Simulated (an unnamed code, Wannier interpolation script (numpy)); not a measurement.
## TiCo: cost and accuracy of the Hall conductivities

Aim: repeat the whole chain for TiCo with tighter settings, and see what each step buys.

Program: the unnamed code. Level of theory: PBE, plane waves, spinors with spin–orbit coupling; Wannier interpolation. Results are calculated unless marked as measured.

Report form: the programs' logs are mostly left out.

## Step 1: The structure

Symmetry: Pm-3m, No. 221, cubic system. The conventional cell has a = 2.986 Å, b = 2.986 Å, c = 2.986 Å, α = 90.00°, β = 90.00°, γ = 90.00°. Ti has 8 Co at 2.59 Å nearest. Co has 8 Ti at 2.59 Å nearest. Farther neighbours are not listed.

Coordinates:

```cif
data_structure
_symmetry_space_group_name_H-M 'P 1'
_symmetry_Int_Tables_number 1
_cell_length_a 2.9861
_cell_length_b 2.9861
_cell_length_c 2.9861
_cell_angle_alpha 90.000
_cell_angle_beta 90.000
_cell_angle_gamma 90.000
_cell_volume 26.63
loop_
_atom_site_label
_atom_site_type_symbol
_atom_site_fract_x
_atom_site_fract_y
_atom_site_fract_z
_atom_site_occupancy
Ti1 Ti 0.00000 0.00000 0.00000 1
Co2 Co 0.50000 0.50000 0.50000 1
```

The cell is taken from the Materials Project. The cell comes from a database of computed structures and need not be a phase that has been made.

## Step 2: Self-consistent run, the unnamed code

Without spin–orbit coupling the anomalous Hall conductivity of a collinear magnet vanishes, so the run uses two-component states. It also sets the energy scale for the windows of the Wannier step. With the coupling on, the direction of the moments lowers the symmetry and decides which components may be finite. A path through the zone is solved too, as a test for the model.

Starting order: parallel moments, majority spin along (0.00, 0.00, 1.00).

input.yaml

```yaml
crystal:
  lattice:
    - [2.98611099, 0.0, 0.0]
    - [0.0, 2.98611099, 0.0]
    - [0.0, 0.0, 2.98611099]
  atoms:
    - { symbol: Ti, position: [0.0, 0.0, 0.0] }
    - { symbol: Co, position: [0.5, 0.5, 0.5], spin: 2.0, spin_axis: [0.0, 0.0, 1.0] }
kpoints:
  mp_grid: { grid: [6, 6, 6] }
  band_path:
    path:
      - [0.0, 0.0, 0.0]
      - [0.0, 0.5, 0.0]
      - [0.5, 0.5, 0.0]
      - [0.0, 0.0, 0.0]
      - [0.5, 0.5, 0.5]
      - [0.0, 0.5, 0.0]
    npoints: 15
scf:
  occupations: { method: fermi_dirac, width: 0.05 }
  n_extra_bands: 25
  max_iter: 120
hamiltonian:
  xc: pbe
  pseudopotentials: { kind: nc_fr }
magnetization:
  noncollinear: true
  spin_orbit: true
basis:
  ecutwfc: 910.0
output:
  write_bands: true
  eigenvalues: true
checkpoint:
  write: ck
```

Started as:

```sh
$ dft run input.yaml --threads 2 --pin off --max-ram 5120MiB --backend cpu --events-out ev --progress --plain --runs-dir out
```

Run time: 69 s. Hardware: 2 threads of Arm Neoverse V1, shared host; peak memory 0.53 GiB; 2.3 min of CPU time.

Read from the output:

* Fermi energy: 16.89 eV
* magnetization: 0.3918 μB

The largest moment ends at 0.52 μB, far under the largest typed one.

The cutoff lies under the one recommended for these potentials, to save time; total energies need not be converged at it.

## Step 3: Overlaps and projections

The dense sums are done on a tight-binding model made from this coarse mesh. The frozen window covers the Fermi energy, where the model has to be best; the outer window reaches high to give the trial orbitals states to project on.

Trial orbitals: Ti 4s, Ti 4p, Ti 3d, Co 4s, Co 4p and Co 3d (36 spinor functions). The windows are counted from the Fermi energy of the run before: outer to 44.3 eV above it, frozen to 2.0 eV.

input.yaml, the sections that differ from step 2:

```yaml
kpoints:
  mp_grid: { grid: [6, 6, 6] }
checkpoint:
  read: ck
  post_process_only: true
output:
  wannier:
    kmesh: [4, 4, 4]
    projections:
      - { species: Ti, l: s, shell: 4 }
      - { species: Ti, l: p, shell: 4 }
      - { species: Ti, l: d, shell: 3 }
      - { species: Co, l: s, shell: 4 }
      - { species: Co, l: p, shell: 4 }
      - { species: Co, l: d, shell: 3 }
    seedname: w
    disentanglement:
      window: [8.99, 61.18]
      frozen_window: [8.99, 18.89]
      conv_tol: 1.0e-07
      mix: 1.0
    minimise: true
    conv_tol: 1.0e-05
    max_iter: 1500
    write_tb: true
    ahc: { kmesh: [16, 16, 16], sigma_tolerance_s_per_cm: 10.0 }
# crystal, scf, hamiltonian, magnetization, basis: as in step 2
```

The job ended after 7.4 min (2 threads; peak memory 0.82 GiB).

Numbers from this step:

```
gauge-invariant spread                         : 23.31 Å²
total spread                                   : 28.56 Å²
line searches of the spread                    : 36
subspace iterations                            : 33
mean miss of frozen states between mesh points : 0.006569 eV
```

The run warns that some states missed the solver's threshold; the test on the path below shows whether that reached the model.

## Step 4: Interpolation on dense meshes

The Berry curvature peaks sharply where spin–orbit coupling splits states near the Fermi energy, so the sum is repeated on finer meshes, and a temperature smooths the occupation step.

A script picks the subspace from the projections, lowers the spread by a short descent, and takes spin and orbital operators from the orthonormalised projections. Pairs of states closer than 0.02 eV are damped in the spin and orbital sums (the key broadening serves the optics alone). Meshes are rounded to multiples of the Wannier mesh, and the results are averaged over the point group, which imposes its zeros and equalities. The tops of the windows are set anew from the energies on the Wannier mesh. Vectors are given as (σ_yz, σ_zx, σ_xy). The axis is that of the majority spin, which the programs print as a positive magnetization (up less down electrons); the magnetic moment of electrons points against their spin, so papers that count along it give the other sign.

berry.in

```
seed = w
model = projections
fermi_energy = 16.88704
temperature = 100
threads = 2
electrons = 13
moments = 0.000 0.000 -0.095  -0.000 0.000 0.519
meshes = 16 16 16  36 36 36  52 52 52
reduce_mesh = true
outer_window = 8.99 60.94
frozen_window = 8.99 18.89
subspace_iterations = 15
spread_steps = 150
start = atomic
broadening = 0.1
plane = -0.5 -0.5 -0.0  1 0 0  0 1 0
plane_points = 61
node_window = 0.2
node_mesh = 14
tight_binding_limit = true
bands_file = bands.tsv
path = 0 0 0  0 0.5 0  0.5 0.5 0  0 0 0  0.5 0.5 0.5  0 0.5 0
check_window = 1.5
```

Started as:

```sh
$ python berry.py berry.in
```

It took 60 s on 2 threads; peak memory 0.33 GiB.

The model's spin moment lies too far from the self-consistent one (limit: 5 % plus 0.06 μB), so its sums are not taken as properties.

This step gave:

```
least singular value of the projections            : 0.05573
miss along the path near the Fermi energy, r.m.s.  : 0.01550 eV
miss along the path near the Fermi energy, largest : 0.07349 eV
```

## Step 5: Self-consistent run, the unnamed code

The chain is run anew with the cutoff, the self-consistent mesh, the Wannier mesh and the top of the frozen window raised together, so their effects aren't told apart.

Starting order: parallel moments, majority spin along (0.00, 0.00, 1.00).

input.yaml, the sections that differ from step 3:

```yaml
kpoints:
  mp_grid: { grid: [7, 7, 7] }
  band_path:
    path:
      - [0.0, 0.0, 0.0]
      - [0.0, 0.5, 0.0]
      - [0.5, 0.5, 0.0]
      - [0.0, 0.0, 0.0]
      - [0.5, 0.5, 0.5]
      - [0.0, 0.5, 0.0]
    npoints: 15
basis:
  ecutwfc: 1040.0
output:
  write_bands: true
  eigenvalues: true
checkpoint:
  write: ck
# crystal, scf, hamiltonian, magnetization: as in step 3
```

Started as:

```sh
$ dft run input.yaml --threads 2 --pin off --max-ram 5120MiB --backend cpu --events-out ev --progress --plain --runs-dir out
```

It took 69 s on 2 threads; peak memory 0.6 GiB; 2.3 min of CPU time.

Numbers from this step:

| Quantity | Value |
| --- | --- |
| Fermi energy | 16.87 eV |
| magnetization | 0.8327 μB |

The run ends ferromagnetic, in the typed pattern.

Against the run before, the free energy moves by -434 meV an atom.

## Step 6: The Wannier set

The Wannier step is made anew for this run.

Trial orbitals: Ti 4s, Ti 4p, Ti 3d, Co 4s, Co 4p and Co 3d (36 spinor functions). The windows are counted from the Fermi energy of the run before: outer to 44.3 eV above it, frozen to 3.0 eV.

input.yaml, the sections that differ from step 5:

```yaml
kpoints:
  mp_grid: { grid: [7, 7, 7] }
checkpoint:
  read: ck
  post_process_only: true
output:
  wannier:
    kmesh: [5, 5, 5]
    projections:
      - { species: Ti, l: s, shell: 4 }
      - { species: Ti, l: p, shell: 4 }
      - { species: Ti, l: d, shell: 3 }
      - { species: Co, l: s, shell: 4 }
      - { species: Co, l: p, shell: 4 }
      - { species: Co, l: d, shell: 3 }
    seedname: w
    disentanglement:
      window: [8.99, 61.16]
      frozen_window: [8.99, 19.87]
      conv_tol: 1.0e-07
      mix: 1.0
    minimise: true
    conv_tol: 1.0e-05
    max_iter: 1500
    write_tb: true
    ahc: { kmesh: [15, 15, 15], sigma_tolerance_s_per_cm: 25.0 }
# crystal, scf, hamiltonian, magnetization, basis: as in step 5
```

Elapsed: 3.4 min, on 2 threads; peak memory 1.6 GiB.

Read from the output:

| Property | Result |
| --- | --- |
| gauge-invariant spread | 24.04 Å² |
| total spread | 29.49 Å² |
| line searches of the spread | 33 |
| subspace iterations | 52 |
| mean miss of frozen states between mesh points | 0.001624 eV |

The run warns that some states missed the solver's threshold; the test on the path below shows whether that reached the model.

## Step 7: Interpolation on dense meshes

The script again builds its own model from the overlaps and sums it.

berry.in

```
seed = w
model = projections
fermi_energy = 16.86809
temperature = 100
threads = 2
electrons = 13
moments = -0.000 0.000 -0.063  0.000 0.000 0.918
meshes = 15 15 15  35 35 35  55 55 55
reduce_mesh = true
outer_window = 8.99 59.45
frozen_window = 8.99 19.87
subspace_iterations = 15
spread_steps = 150
start = atomic
l_leaves_out = 2 5  # p shells of the metals
broadening = 0.1
plane = -0.5 -0.5 -0.0  1 0 0  0 1 0
plane_points = 61
node_window = 0.2
node_mesh = 14
tight_binding_limit = true
bands_file = bands.tsv
path = 0 0 0  0 0.5 0  0.5 0.5 0  0 0 0  0.5 0.5 0.5  0 0.5 0
check_window = 1.5
```

Started as:

```sh
$ python berry.py berry.in
```

The job ended after 80 s (2 threads; peak memory 0.57 GiB; 2.1 min of CPU time).

The model follows the run's bands within 1.5 eV of the Fermi energy to 14 meV r.m.s. and 99 meV at worst, inside the 50 and 400 meV that were set as limits.

On the meshes from coarse to fine the Hall conductivity along the spin axis at 100 K reads 33, 315 and 129 S/cm. The last step changes it by about 145 %, so the sum is not converged.

On the meshes from coarse to fine the spin Hall component z:xy at 100 K reads 63, -41 and 37 (hbar/e) S/cm. The last step changes it by about 210 %, so the sum is not converged.

## Step 8: SCF on spinors, the unnamed code

Starting order: parallel moments, majority spin along (0.00, 0.00, 1.00).

input.yaml, the sections that differ from step 6:

```yaml
kpoints:
  mp_grid: { grid: [9, 9, 9] }
  band_path:
    path:
      - [0.0, 0.0, 0.0]
      - [0.0, 0.5, 0.0]
      - [0.5, 0.5, 0.0]
      - [0.0, 0.0, 0.0]
      - [0.5, 0.5, 0.5]
      - [0.0, 0.5, 0.0]
    npoints: 15
basis:
  ecutwfc: 1310.0
output:
  write_bands: true
  eigenvalues: true
checkpoint:
  write: ck
# crystal, scf, hamiltonian, magnetization: as in step 6
```

Started as:

```sh
$ dft run input.yaml --threads 2 --pin off --max-ram 5120MiB --backend cpu --events-out ev --progress --plain --runs-dir out
```

Elapsed: 2.1 min, on 2 threads; peak memory 0.92 GiB.

Read from the output:

- Fermi energy: 16.90 eV
- magnetization: 0.8193 μB

The run ends ferromagnetic, in the typed pattern.

Against the run before, the free energy moves by -54 meV an atom.

## Step 9: The Wannier set

Trial orbitals: Ti 4s, Ti 4p, Ti 3d, Co 4s, Co 4p and Co 3d (36 spinor functions). The windows are counted from the Fermi energy of the run before: outer to 44.3 eV above it, frozen to 4.0 eV.

input.yaml, the sections that differ from step 8:

```yaml
kpoints:
  mp_grid: { grid: [9, 9, 9] }
checkpoint:
  read: ck
  post_process_only: true
output:
  wannier:
    kmesh: [6, 6, 6]
    projections:
      - { species: Ti, l: s, shell: 4 }
      - { species: Ti, l: p, shell: 4 }
      - { species: Ti, l: d, shell: 3 }
      - { species: Co, l: s, shell: 4 }
      - { species: Co, l: p, shell: 4 }
      - { species: Co, l: d, shell: 3 }
    seedname: w
    disentanglement:
      window: [8.99, 61.19]
      frozen_window: [8.99, 20.9]
      conv_tol: 1.0e-07
      mix: 1.0
    minimise: true
    conv_tol: 1.0e-05
    max_iter: 1500
    write_tb: true
    ahc: { kmesh: [18, 18, 18], sigma_tolerance_s_per_cm: 50.0 }
# crystal, scf, hamiltonian, magnetization, basis: as in step 8
```

It took 6.5 min on 2 threads; peak memory 3.3 GiB; 13 min of CPU time.

This step gave:

| Property | Result |
| --- | --- |
| gauge-invariant spread | 24.59 Å² |
| total spread | 30.23 Å² |
| line searches of the spread | 39 |
| subspace iterations | 68 |
| mean miss of frozen states between mesh points | 0.001656 eV |

The run warns that some states missed the solver's threshold; the test on the path below shows whether that reached the model.

## Step 10: Sums over the zone

berry.in

```
seed = w
model = projections
fermi_energy = 16.89824
temperature = 100
threads = 2
electrons = 13
moments = -0.000 -0.000 -0.042  0.000 0.000 0.882
meshes = 18 18 18  36 36 36  54 54 54
reduce_mesh = true
outer_window = 8.99 60.95
frozen_window = 8.99 20.90
subspace_iterations = 15
spread_steps = 150
start = atomic
broadening = 0.1
plane = -0.0 -0.5 -0.5  0 1 0  0 0 1
plane_points = 61
node_window = 0.2
node_mesh = 14
tight_binding_limit = true
bands_file = bands.tsv
path = 0 0 0  0 0.5 0  0.5 0.5 0  0 0 0  0.5 0.5 0.5  0 0.5 0
check_window = 1.5
```

Started as:

```sh
$ python berry.py berry.in
```

Elapsed: 1.7 min, on 2 threads; peak memory 0.82 GiB.

The model follows the run's bands within 1.5 eV of the Fermi energy to 1.3 meV r.m.s. and 8.1 meV at worst, inside the 50 and 400 meV that were set as limits.

On the meshes from coarse to fine the Hall conductivity along the spin axis at 100 K reads 19, 1099 and 409 S/cm. The last step changes it by about 169 %, so the sum is not converged.

On the meshes from coarse to fine the spin Hall component z:xy at 100 K reads 50, 158 and 84 (hbar/e) S/cm. The last step changes it by about 88 %, so the sum is not converged.

## Step 11: Side by side

```csv
run,Hall conductivity along the spin axis (S/cm),spin Hall conductivity ((hbar/e) S/cm),"miss along the path near the Fermi energy, r.m.s. (eV)",core-minutes
"1040 eV, SCF 7×7×7, Wannier 5×5×5",129,37,0.0138,12
"1310 eV, SCF 9×9×9, Wannier 6×6×6",409,84,0.00126,21
```

The runs together. Anomalous Hall conductivity against shift of the Fermi energy, zero at the neutral filling:

```
shift of the Fermi energy (eV)  1040 eV, SCF 7×7×7, Wannier 5×5×5 (S/cm)  1310 eV, SCF 9×9×9, Wannier 6×6×6 (S/cm)
                         -1.50                                      1060                                      1195
                         -1.40                                       114                                       305
                         -1.35                                        33                                     -96.2
                         -1.25                                      -2.7                                     -38.4
                         -1.20                                     -51.8                                     -25.1
                         -1.10                                      -3.1                                      -692
                         -1.00                                      -320                                     -1594
                         -0.95                                      -186                                      -571
                         -0.85                                     -85.5                                     -28.6
                         -0.75                                     -55.5                                     -91.3
                         -0.70                                     -53.9                                     -60.7
                         -0.60                                     -46.2                                     -70.4
                         -0.55                                      -216                                      -103
                         -0.45                                      -195                                      -276
                         -0.35                                      -123                                      -260
                         -0.30                                     -99.3                                     -76.7
                         -0.20                                     -84.8                                     -72.1
                         -0.10                                     -24.9                                     -32.9
                         -0.05                                      50.7                                       225
                          0.00                                       129                                       409
                          0.05                                      98.4                                       147
                          0.10                                      41.2                                       210
                          0.20                                       245                                      2261
                          0.30                                       484                                       512
                          0.35                                       424                                       606
                          0.45                                       388                                      41.8
                          0.55                                       293                                       236
                          0.60                                       163                                       192
                          0.70                                     -2525                                       212
                          0.75                                      1657                                      40.2
                          0.85                                      19.1                                       442
                          0.95                                       766                                       762
                          1.00                                       231                                      94.7
                          1.10                                       436                                       464
                          1.20                                      -648                                       137
                          1.25                                       675                                      42.1
                          1.35                                       754                                       200
                          1.40                                       182                                       117
                          1.50                                       602                                       268
```

## Step 12: Outcome

```json
{"Hall conductivity along the spin axis, 1040 eV, SCF 7×7×7, Wannier 5×5×5": "129 S/cm, in doubt", "Hall conductivity along the spin axis, 1310 eV, SCF 9×9×9, Wannier 6×6×6": "409 S/cm, in doubt"}
```

In words: Runs whose values don't stand are left out. From the first to the last of the runs compared the Hall conductivity along the spin axis goes from 129 to 409 S/cm, at 1.7 times the cost; the last two runs differ by about 280, less than the last mesh step of their own sums (690), so at the Fermi energy no effect of these settings is shown. In doubt for 1040 eV, SCF 7×7×7, Wannier 5×5×5: the Hall value (not converged in the mesh) and the spin Hall value (not converged in the mesh; on the coarsest mesh the averaging over the point group removed a part that isn't small against it). In doubt for 1310 eV, SCF 9×9×9, Wannier 6×6×6: the Hall value (not converged in the mesh) and the spin Hall value (not converged in the mesh). The key l_leaves_out is set in some of the runs alone, so the orbital Hall values in their logs rest on different operators. The spin Hall value goes 37? → 84? (? marks a value in doubt). The net moment goes 0.83 → 0.82 μB, and the miss along the path 14 → 1.3 meV. Only the intrinsic part is computed; wherever there are carriers, scattering adds side-jump and skew parts of either sign. The moments ended far under the typed ones, so the state and its Hall response may hang strongly on the settings. The cell comes from a database of computed structures and need not be a phase that has been made.

[Logs and program files are shortened in this print: banners, set-up blocks, solver, clock and traceback lines can be left out without a mark of their own.]

[Logs are printed without paths, hosts, clocks, repeated set-up lines and the standing remarks that a program may print on its own settings, such as how far it seeks lower states.]

[Hosts, paths, dates, database ids (printed as entryN), source tags and the programs' standing remarks are cut or masked in the printed files.]

[Where a cell is said to come from a database of computed structures, the database is the Materials Project.]

[Lattice constants of own cells that a recipe calls measured were typed without a cited source.]
